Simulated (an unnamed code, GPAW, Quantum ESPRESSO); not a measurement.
# Monolayer T-MnO2: surface electronic structure, part 5 of 8

Wanted: the bands by layer, the work function or ionisation potential, and valence spectra of monolayer T-MnO2.

unnamed code, Quantum ESPRESSO 7.5 and GPAW 26.7.0; DFT, LDA+U, plane-wave PAW, default files, scalar-relativistic (the session's first sound run).

So far, gap on the k-mesh (eV): step 3 (relaxation, LDA+U) 2.30; step 4 (layer-resolved bands, DOS and potential, LDA+U) 2.26; step 5 (Quantum ESPRESSO: self-consistent run) 2.22.

### Step 7. Projected DOS and spectra

Level of this step: DFT, LDA+U, plane waves, ultrasoft GBRV pseudopotentials, scalar-relativistic (Quantum ESPRESSO).

projwfc.x splits the states by atom and shell, which the spectra need, since each shell has its own cross section.

projwfc.in reads:

```
&projwfc
  prefix = 'pes'
  outdir = './tmp'
  filpdos = 'pes'
  ngauss = 0
  degauss = 0.01102
  DeltaE = 0.05
  Emin = -33.26
  Emax = 8.74
/
```

Run with:

```bash
OMP_NUM_THREADS=1 mpirun -n 8 projwfc.x -in projwfc.in > projwfc.out
```

What it wrote:

```text
[banner, memory and clock lines left out]
Program PROJWFC v.7.5 starts

          URL

     ./tmp/pes.save/

     IMPORTANT: XC functional enforced from input :
     Exchange-correlation= PZ
                           (   1   1   0   0   0   0   0)
     Any further DFT definition will be discarded
     Please, verify this is what you really want

     Check: negative core charge=   -0.000018

     negative rho (up, down):  2.885E-03 7.759E-04

     Gaussian broadening (read from input): ngauss,degauss=   0    0.011020

     Calling projwave ....
     one sub-group per band group will be used

     linear algebra parallelized on   4 procs

  Problem Sizes
  natomwfc =           21
  nx       =           11
  nbnd     =           23
  nkstot   =           74
  npwx     =          434
  nkb      =           44

     Atomic states used for projection
     (read from pseudopotential files):

     state #   1: atom   1 (O  ), wfc  1 (l=0 m= 1)
     state #   2: atom   1 (O  ), wfc  2 (l=1 m= 1)
     state #   3: atom   1 (O  ), wfc  2 (l=1 m= 2)
     state #   4: atom   1 (O  ), wfc  2 (l=1 m= 3)
     state #   5: atom   2 (Mn ), wfc  1 (l=0 m= 1)
     state #   6: atom   2 (Mn ), wfc  2 (l=1 m= 1)
     state #   7: atom   2 (Mn ), wfc  2 (l=1 m= 2)
     state #   8: atom   2 (Mn ), wfc  2 (l=1 m= 3)
     state #   9: atom   2 (Mn ), wfc  3 (l=0 m= 1)
     state #  10: atom   2 (Mn ), wfc  4 (l=2 m= 1)
     state #  11: atom   2 (Mn ), wfc  4 (l=2 m= 2)
     state #  12: atom   2 (Mn ), wfc  4 (l=2 m= 3)
     state #  13: atom   2 (Mn ), wfc  4 (l=2 m= 4)
     state #  14: atom   2 (Mn ), wfc  4 (l=2 m= 5)
     state #  15: atom   2 (Mn ), wfc  5 (l=1 m= 1)
     state #  16: atom   2 (Mn ), wfc  5 (l=1 m= 2)
     state #  17: atom   2 (Mn ), wfc  5 (l=1 m= 3)
     state #  18: atom   3 (O  ), wfc  1 (l=0 m= 1)
     state #  19: atom   3 (O  ), wfc  2 (l=1 m= 1)
     state #  20: atom   3 (O  ), wfc  2 (l=1 m= 2)
     state #  21: atom   3 (O  ), wfc  2 (l=1 m= 3)

 k =   0.0000000000  0.0000000000  0.0000000000
==== e(   1) =   -84.94849 eV ====
     psi = 0.980*[#   5]+0.009*[#   9]+0.004*[#   2]+0.004*[#  19]+0.001*[#   1]
          +0.001*[#  18]
    |psi|^2 = 1.000
==== e(   2) =   -53.95862 eV ====
     psi = 0.490*[#   7]+0.490*[#   8]+0.009*[#  16]+0.009*[#  17]
    |psi|^2 = 1.000
==== e(   3) =   -53.95862 eV ====
     psi = 0.490*[#   7]+0.490*[#   8]+0.009*[#  16]+0.009*[#  17]
    |psi|^2 = 1.000
==== e(   4) =   -53.94367 eV ====
     psi = 0.994*[#   6]+0.003*[#  15]+0.002*[#   1]+0.002*[#  18]
    |psi|^2 = 1.000
==== e(   5) =   -22.98545 eV ====
     psi = 0.349*[#   9]+0.296*[#   1]+0.296*[#  18]+0.015*[#   2]+0.015*[#  19]
          +0.015*[#  10]+0.013*[#   5]
    |psi|^2 = 0.999
==== e(   6) =   -20.52300 eV ====
     psi = 0.395*[#   1]+0.395*[#  18]+0.200*[#  15]+0.006*[#   6]
    |psi|^2 = 0.997
==== e(   7) =   -10.65283 eV ====
     psi = 0.607*[#  10]+0.168*[#   2]+0.168*[#  19]+0.025*[#   1]+0.025*[#  18]
          +0.003*[#   9]+0.002*[#   5]
    |psi|^2 = 0.998
==== e(   8) =   -10.32170 eV ====
     psi = 0.314*[#  13]+0.314*[#  14]+0.087*[#   3]+0.087*[#   4]+0.087*[#  20]
          +0.087*[#  21]+0.012*[#  11]+0.012*[#  12]
    |psi|^2 = 0.998
==== e(   9) =   -10.32170 eV ====
     psi = 0.314*[#  13]+0.314*[#  14]+0.087*[#   3]+0.087*[#   4]+0.087*[#  20]
          +0.087*[#  21]+0.012*[#  11]+0.012*[#  12]
    |psi|^2 = 0.998
==== e(  10) =    -7.86117 eV ====
     psi = 0.409*[#  11]+0.409*[#  12]+0.062*[#  13]+0.062*[#  14]+0.014*[#   3]
          +0.014*[#   4]+0.014*[#  20]+0.014*[#  21]
    |psi|^2 = 1.000
==== e(  11) =    -7.86117 eV ====
     psi = 0.409*[#  11]+0.409*[#  12]+0.062*[#  13]+0.062*[#  14]+0.014*[#   3]
          +0.014*[#   4]+0.014*[#  20]+0.014*[#  21]
    |psi|^2 = 1.000
==== e(  12) =    -5.36670 eV ====
     psi = 0.441*[#   2]+0.441*[#  19]+0.097*[#  15]+0.006*[#   1]+0.006*[#  18]

    |psi|^2 = 0.992
==== e(  13) =    -4.96365 eV ====
     psi = 0.245*[#   3]+0.245*[#   4]+0.245*[#  20]+0.245*[#  21]+0.006*[#  16]
          +0.006*[#  17]
    |psi|^2 = 0.996
==== e(  14) =    -4.96365 eV ====
     psi = 0.245*[#   3]+0.245*[#   4]+0.245*[#  20]+0.245*[#  21]+0.006*[#  16]
          +0.006*[#  17]
    |psi|^2 = 0.996
==== e(  15) =    -4.63264 eV ====
     psi = 0.368*[#  10]+0.286*[#   2]+0.286*[#  19]+0.015*[#   1]+0.015*[#  18]
          +0.012*[#   9]+0.003*[#   5]
    |psi|^2 = 0.986
==== e(  16) =    -0.92554 eV ====
     psi = 0.148*[#   3]+0.148*[#   4]+0.148*[#  20]+0.148*[#  21]+0.122*[#  13]
          +0.122*[#  14]+0.079*[#  11]+0.079*[#  12]
    |psi|^2 = 0.993
[...]
psi = 0.148*[#   3]+0.148*[#   4]+0.148*[#  20]+0.148*[#  21]+0.122*[#  13]
          +0.122*[#  14]+0.079*[#  11]+0.079*[#  12]
[...]
psi = 0.244*[#   9]+0.061*[#   1]+0.061*[#  18]+0.006*[#   2]+0.006*[#  19]

[...]
psi = 0.269*[#  15]+0.032*[#   1]+0.032*[#  18]+0.016*[#   2]+0.016*[#  19]

[...]
psi = 0.149*[#   9]+0.038*[#   1]+0.038*[#  18]+0.004*[#   2]+0.004*[#  19]

[...]
+0.002*[#  10]
[...]
k =   0.0000000000  0.0641500299  0.0000000000
[...]
+0.004*[#  19]+0.001*[#   1]+0.001*[#  18]
[...]
psi = 0.490*[#   7]+0.490*[#   8]+0.009*[#  16]+0.009*[#  17]
[...]
psi = 0.994*[#   6]+0.003*[#  15]+0.002*[#   1]+0.002*[#  18]
[...]
+0.014*[#  10]+0.014*[#   5]+0.013*[#  16]+0.013*[#  17]
[...]
+0.001*[#  12]+0.001*[#   2]+0.001*[#  13]+0.001*[#  14]+0.001*[#  19]

[...]
+0.002*[#   5]+0.002*[#   9]
[...]
+0.085*[#  21]+0.009*[#  11]+0.009*[#  12]+0.005*[#  15]+0.005*[#   2]
          +0.005*[#  19]
[...]
+0.087*[#  21]+0.013*[#  11]+0.013*[#  12]
[...]
+0.018*[#   4]+0.018*[#  20]+0.018*[#  21]
[...]
+0.020*[#   4]+0.020*[#  20]+0.020*[#  21]
[...]
+0.003*[#  13]+0.003*[#  14]+0.002*[#   3]+0.002*[#   4]+0.002*[#  20]
          +0.002*[#  21]
[...]
+0.042*[#   2]+0.042*[#  19]+0.017*[#   9]+0.009*[#   1]+0.009*[#  18]
          +0.004*[#  16]+0.004*[#  17]+0.004*[#  11]+0.004*[#  12]+0.003*[#  13]
          +0.003*[#  14]+0.001*[#   5]
[...]
+0.007*[#  17]+0.004*[#  11]+0.004*[#  12]+0.004*[#  13]+0.004*[#  14]

[...]
+0.041*[#  20]+0.041*[#  21]+0.008*[#   1]+0.008*[#  18]+0.004*[#   9]
          +0.002*[#   5]
[...]
+0.002*[#  21]+0.002*[#   5]
[...]
+0.002*[#   3]+0.002*[#   4]+0.002*[#  20]+0.002*[#  21]
[...]
+0.003*[#  21]+0.001*[#  10]
[...]
+0.003*[#   3]+0.003*[#   4]+0.003*[#  20]+0.003*[#  21]
[...]
k =   0.0000000000  0.1924500898  0.0000000000
[...]
psi = 0.494*[#   7]+0.494*[#   8]+0.005*[#   9]
[...]
psi = 0.994*[#   6]+0.002*[#   1]+0.002*[#  18]+0.001*[#  15]
[...]
+0.001*[#   8]
[...]
+0.005*[#   1]+0.005*[#  18]+0.002*[#  16]+0.002*[#  17]
[...]
+0.002*[#   1]+0.002*[#  18]
[...]
+0.001*[#  10]
[...]
+0.003*[#   3]+0.003*[#   4]+0.003*[#  20]+0.003*[#  21]
[...]
+0.003*[#  19]+0.003*[#   5]
[...]
+0.003*[#   3]+0.003*[#   4]+0.003*[#  20]+0.003*[#  21]
[...]
+0.006*[#  21]
[...]
+0.005*[#   3]+0.005*[#   4]+0.005*[#  20]+0.005*[#  21]
[...]
k =   0.0000000000  0.2566001197  0.0000000000
[...]
+0.001*[#  18]+0.001*[#  19]
[...]
psi = 0.994*[#   6]+0.001*[#   1]+0.001*[#  18]
[...]
+0.002*[#   2]+0.002*[#  19]
[...]
+0.003*[#  17]+0.003*[#   9]
[...]
+0.003*[#   5]
[...]
+0.003*[#  13]+0.003*[#  14]
[...]
+0.004*[#  10]
[...]
+0.004*[#   3]+0.004*[#   4]+0.004*[#  20]+0.004*[#  21]
[...]
+0.004*[#   3]+0.004*[#   4]+0.004*[#  20]+0.004*[#  21]
[...]
k =   0.0000000000  0.3207501496  0.0000000000
[...]
psi = 0.994*[#   6]+0.001*[#   1]+0.001*[#  18]
[...]
+0.011*[#  14]+0.008*[#  15]+0.002*[#  11]+0.002*[#  12]
[...]
+0.002*[#   5]
[...]
+0.004*[#  13]+0.004*[#  14]+0.002*[#   1]+0.002*[#  18]
[...]
k =   0.0000000000  0.3849001795  0.0000000000
[...]
+0.002*[#   1]+0.002*[#  18]+0.001*[#  16]+0.001*[#  17]
[...]
k =   0.0000000000  0.4490502095  0.0000000000
[...]
k =   0.0000000000  0.5132002394  0.0000000000
[...]
k =   0.0000000000 -0.5773502693  0.0000000000
[...]
psi = 0.003*[#   9]
[...]
k =   0.0555555556  0.0962250449  0.0000000000
[...]
psi = 0.490*[#   7]+0.490*[#   8]+0.008*[#  16]+0.008*[#  17]
[...]
psi = 0.993*[#   6]+0.002*[#  15]+0.002*[#   1]+0.002*[#  18]
[...]
k =   0.0555555556  0.1603750748  0.0000000000
[...]
psi = 0.490*[#   7]+0.490*[#   8]+0.008*[#  16]+0.008*[#  17]
[...]
psi = 0.993*[#   6]+0.002*[#   1]+0.002*[#  18]+0.001*[#  15]
[...]
k =   0.0555555556  0.2245251047  0.0000000000
[...]
psi = 0.494*[#   7]+0.494*[#   8]+0.005*[#   9]
[...]
psi = 0.993*[#   6]+0.001*[#   1]+0.001*[#  18]
[...]
k =   0.0555555556  0.2886751346  0.0000000000
[...]
psi = 0.993*[#   6]+0.001*[#   1]+0.001*[#  18]
[...]
k =   0.0555555556  0.3528251646  0.0000000000
[...]
k =   0.0555555556  0.4169751945  0.0000000000
[...]
k =   0.0555555556  0.4811252244  0.0000000000
[...]
k =   0.0555555556  0.5452752543  0.0000000000
[...]
+0.090*[#  19]+0.07
[... cut ...]
[...]
k =   0.1111111111  0.3849001795  0.0000000000
[...]
k =   0.1111111111  0.4490502094  0.0000000000
[...]
+0.004*[#  18]+0.003*[#  15]+0.002*[#   7]+0.002*[#   8]
[...]
+0.005*[#  15]+0.002*[#   6]+0.001*[#   9]
[...]
+0.016*[#  21]+0.004*[#   9]+0.002*[#  15]
[...]
+0.002*[#  17]
[...]
+0.005*[#  18]+0.001*[#   2]+0.001*[#   5]+0.001*[#  19]
[...]
k =   0.1111111111  0.5132002394  0.0000000000
[...]
+0.004*[#  21]+0.003*[#  16]+0.003*[#  17]
[...]
+0.003*[#  19]+0.003*[#   1]+0.003*[#  18]
[...]
+0.002*[#   4]+0.002*[#  20]+0.002*[#  21]
[...]
+0.001*[#  15]
[...]
+0.006*[#  19]+0.003*[#   7]+0.003*[#   8]+0.002*[#   5]
[...]
+0.004*[#  19]+0.003*[#   7]+0.003*[#   8]+0.002*[#   9]
[...]
+0.006*[#   5]+0.003*[#  15]
[...]
+0.003*[#   7]+0.003*[#   8]+0.002*[#   6]
[...]
+0.005*[#  18]+0.001*[#   6]
[...]
+0.002*[#   1]+0.002*[#   7]+0.002*[#   8]+0.002*[#  18]
[...]
+0.003*[#   9]+0.002*[#  15]
[...]
+0.008*[#  18]+0.002*[#   6]
[...]
+0.007*[#  21]+0.007*[#   1]+0.007*[#  18]+0.006*[#   9]
[...]
+0.003*[#  21]
[...]
+0.016*[#  21]+0.007*[#   9]
[...]
+0.097*[#  19]+0.048*[#  10]+0.032*[#   1]+0.032*[#  18]+0.012*[#   3]
          +0.012*[#   4]+0.012*[#  20]+0.012*[#  21]+0.001*[#  15]
[...]
+0.078*[#  21]+0.024*[#  13]+0.024*[#  14]+0.006*[#   1]+0.006*[#  18]
          +0.005*[#   2]+0.005*[#  19]+0.003*[#  16]+0.003*[#  17]
[...]
+0.003*[#   3]+0.003*[#   4]+0.003*[#  20]+0.003*[#  21]+0.003*[#   9]
          +0.002*[#   2]+0.002*[#  19]
[...]
+0.008*[#   4]+0.008*[#  20]+0.008*[#  21]+0.007*[#   1]+0.007*[#  18]
          +0.001*[#   2]+0.001*[#  19]
    |psi|^2 = 0.291
==== e(  20) =     8.80144 eV ====
     psi = 0.065*[#  16]+0.065*[#  17]+0.016*[#   1]+0.016*[#  18]+0.012*[#   9]
          +0.005*[#   3]+0.005*[#   4]+0.005*[#  20]+0.005*[#  21]+0.003*[#   2]
          +0.003*[#  19]
    |psi|^2 = 0.200
==== e(  21) =     9.38795 eV ====
     psi = 0.086*[#  15]+0.053*[#  16]+0.053*[#  17]+0.017*[#   1]+0.017*[#  18]
          +0.004*[#   9]+0.003*[#   2]+0.003*[#  19]+0.002*[#   3]+0.002*[#   4]
          +0.002*[#  20]+0.002*[#  21]
    |psi|^2 = 0.245
==== e(  22) =     9.77863 eV ====
     psi = 0.057*[#  15]+0.038*[#  16]+0.038*[#  17]+0.005*[#   3]+0.005*[#   4]
          +0.005*[#  20]+0.005*[#  21]+0.005*[#   1]+0.005*[#  18]+0.002*[#   2]
          +0.002*[#  19]
    |psi|^2 = 0.168
==== e(  23) =    10.34670 eV ====
     psi = 0.139*[#   9]+0.029*[#  15]+0.022*[#  16]+0.022*[#  17]+0.007*[#   3]
          +0.007*[#   4]+0.007*[#  20]+0.007*[#  21]+0.004*[#   5]+0.002*[#   1]
          +0.002*[#  18]
    |psi|^2 = 0.251

 k =   0.1111111111  0.5773502693  0.0000000000
==== e(   1) =   -81.39245 eV ====
     psi = 0.974*[#   5]+0.008*[#   9]+0.004*[#   3]+0.004*[#   4]+0.004*[#  20]
          +0.004*[#  21]
    |psi|^2 = 1.000
==== e(   2) =   -50.79976 eV ====
     psi = 0.489*[#   7]+0.489*[#   8]+0.003*[#  16]+0.003*[#  17]+0.003*[#   1]
          +0.003*[#   2]+0.003*[#  18]+0.003*[#  19]
    |psi|^2 = 1.000
==== e(   3) =   -50.66176 eV ====
     psi = 0.492*[#   7]+0.492*[#   8]+0.003*[#  16]+0.003*[#  17]+0.002*[#   3]
          +0.002*[#   4]+0.002*[#  20]+0.002*[#  21]
    |psi|^2 = 1.000
==== e(   4) =   -50.39343 eV ====
     psi = 0.990*[#   6]+0.002*[#   3]+0.002*[#   4]+0.002*[#  20]+0.002*[#  21]
          +0.002*[#  15]
    |psi|^2 =
```

This step gave:

```
gap from the DOS mesh                          : 2.222 eV
share of occupied states in no projected shell : 0.003 of the occupied states in the window
```

The DOS has structure finer than the step of the table below, so its rows give means over 1 eV, whole bins alone (the curve runs from -20.3 to 10.9 eV). Peaks (eV: height): total -16.5: 4.87, -3.8: 4, -0.4: 3.26, 3.2: 4.25; O 2p -3.9: 2.18, -2.0: 2.27, -1.1: 2.52, -0.4: 2.78; Mn 3d -4.2: 1.70, 3.2: 3.08, 5.1: 2; Mn 4p -16.5: 0.593, -4.3: 0.166, 10.0: 0.348, 10.6: 0.428; O 2s -16.5: 3.87.

Table of DOS by E, zero at the valence-band maximum; means over each step; values in states/eV/cell:

```tsv
E (eV)	total	O 2p	Mn 3d	Mn 4p	O 2s	Mn 4s
-19	0.0215	6.3e-4	2.5e-4	8.6e-4	0.0128	0.00697
-18	0.604	0.0160	0.00641	0.0984	0.367	0.116
-17	1.99	0.0277	0.115	0.294	1.49	0.0627
-16	1.39	0.00833	0.0856	0.175	1.12	9.5e-4
-15	0	0	0	0	0	0
-14	0	0	0	0	0	0
-13	0	0	0	0	0	0
-12	0	0	0	0	0	0
-11	0	0	0	0	0	0
-10	0	0	0	0	0	0
-9	0	0	0	0	0	0
-8	1.7e-5	6.6e-6	8.9e-6	0	0	8.3e-7
-7	0.383	0.145	0.211	0.00712	0.00582	0.0130
-6	1.12	0.408	0.645	0.0376	0.0160	0.00701
-5	1.74	0.891	0.731	0.0481	0.0257	0.0437
-4	3.56	1.86	1.43	0.132	0.0685	0.0628
-3	1.70	0.981	0.611	0.0410	0.0280	0.0302
-2	2.56	1.77	0.619	0.0684	0.0468	0.0499
-1	2.57	2.01	0.429	0.0597	0.0488	0.0138
0	1.36	1.14	0.185	0.0210	0.00873	0.00162
1	0	0	0	0	0	0
2	0.384	0.169	0.178	0.0110	0.0222	1.5e-4
3	2.99	0.924	1.97	0.0197	0.0498	0.00764
4	1.62	0.206	1.40	0.00395	0.00244	0.00483
5	1.73	0.467	1.15	0.0271	0.0729	7.1e-4
6	0.269	0.0965	0.169	0.00129	0.00116	1.4e-5
7	0.00858	9.6e-5	0	3.5e-4	9.3e-4	0.00161
8	0.429	0.00861	6.0e-4	0.0655	0.0326	0.0260
9	0.899	0.0225	0.00245	0.167	0.0544	0.0239
10	1.25	0.0364	0.00346	0.263	0.0694	0.0291
```

Simulated valence spectra by photon energy, shown to 13 eV, since a deeper line would dwarf them at some energies; the 100 % can be that line's tail at the edge; this run's widths, added to any smearing of the DOS itself: Gaussian 0.15 eV, Lorentzian 0.2 eV. Table of intensity by binding energy, zero at the valence-band maximum; values in % of the maximum within 13 eV:

```tsv
binding energy (eV)	21.2 eV	100 eV	150 eV	1486.7 eV	8047.8 eV
-1	2.45	1.82	1.65	1.44	1.34
0	45.5	31.2	27.4	19.9	12.0
1	93.2	66.3	59.2	52.0	50.8
2	88.0	70.8	65.7	61.9	70.4
3	39.5	40.7	40.2	38.7	35.6
4	93.1	99.8	99.4	99.7	98.8
5	46.7	53.7	54.1	52.8	51.7
6	24.1	36.3	38.2	37.2	22.6
7	9.71	13.9	14.5	15.1	16.4
8	0.966	1.21	1.24	1.49	1.83
9	0.512	0.624	0.640	0.965	1.49
10	0.338	0.428	0.443	0.882	1.62
11	0.245	0.342	0.363	0.977	2.02
12	-	0.317	0.348	1.26	2.81
```

Maxima picked by a test of local sharpness, so broad peaks and shoulders can be missing; peaks within 0.45 eV of a curve's cut are left out. Valence peaks, by row:

```tsv
photon energy (eV)	binding energy (eV)	height (% of the maximum within 13 eV)	main shell	its share (%)
21.2	6.136	24.53	O 2p	75.48
21.2	3.936	93.64	O 2p	86.75
21.2	2.086	89.16	O 2p	93.11
21.2	1.036	93.85	O 2p	95.45
21.2	0.4862	100	O 2p	96.53
100	16.49	77.56	O 2s	86.14
100	6.136	37.38	Mn 3d	73.09
100	4.986	53.83	Mn 3d	60.28
100	4.136	100	Mn 3d	57.61
100	3.936	99.91	Mn 3d	55.79
100	2.086	71.81	O 2p	60
100	1.086	67.03	O 2p	68.9
100	0.5362	66.28	O 2p	74.79
150	16.49	98.53	O 2s	87.56
150	6.136	39.44	Mn 3d	79.59
150	4.986	54.27	Mn 3d	68.68
150	4.136	100	Mn 3d	66.18
150	3.936	99.39	Mn 3d	64.43
150	2.086	66.65	O 2p	50.17
150	1.086	60.02	O 2p	59.71
150	0.5362	57.79	O 2p	66.57
1487	16.49	670.2	O 2s	97.23
1487	6.136	38.35	Mn 3d	77.18
1487	4.986	52.89	Mn 3d	66.45
1487	4.086	99.57	Mn 3d	61.99
1487	3.886	100	Mn 3d	60.37
1487	2.036	62.34	Mn 3d	47.18
1487	1.086	53.89	Mn 3d	38.92
8048	16.49	1608	O 2s	98.7
8048	6.236	23.19	O 2s	39.47
8048	4.086	100	Mn 4s	40.52
8048	1.986	70.67	O 2s	43.47
8048	1.136	55.57	O 2s	61.43
```

Spectra as before, but with a recipe of its own (widths, and in some runs the light), which changes peak heights and what is resolved: Gaussian 0.15 eV, Lorentzian 0.2 eV plus 0 times the binding energy, linear light, analyser at 10°, emission 0° from the normal, Fermi edge at 300 K; some photon energies differ too.

(Part 5 of 8 ends here.)

[Logs are printed without paths, hosts, clocks, repeated set-up lines and the standing remarks that a program may print on its own settings, such as how far it seeks lower states.]

[Hosts, paths, dates, database ids (printed as entryN), source tags and the programs' standing remarks are cut or masked in the printed files.]

[Maps of the electrostatic potential energy from the unnamed code leave out the sawtooth potential of an applied field or a dipole correction, so their vacuum need not be flat; work functions include it.]
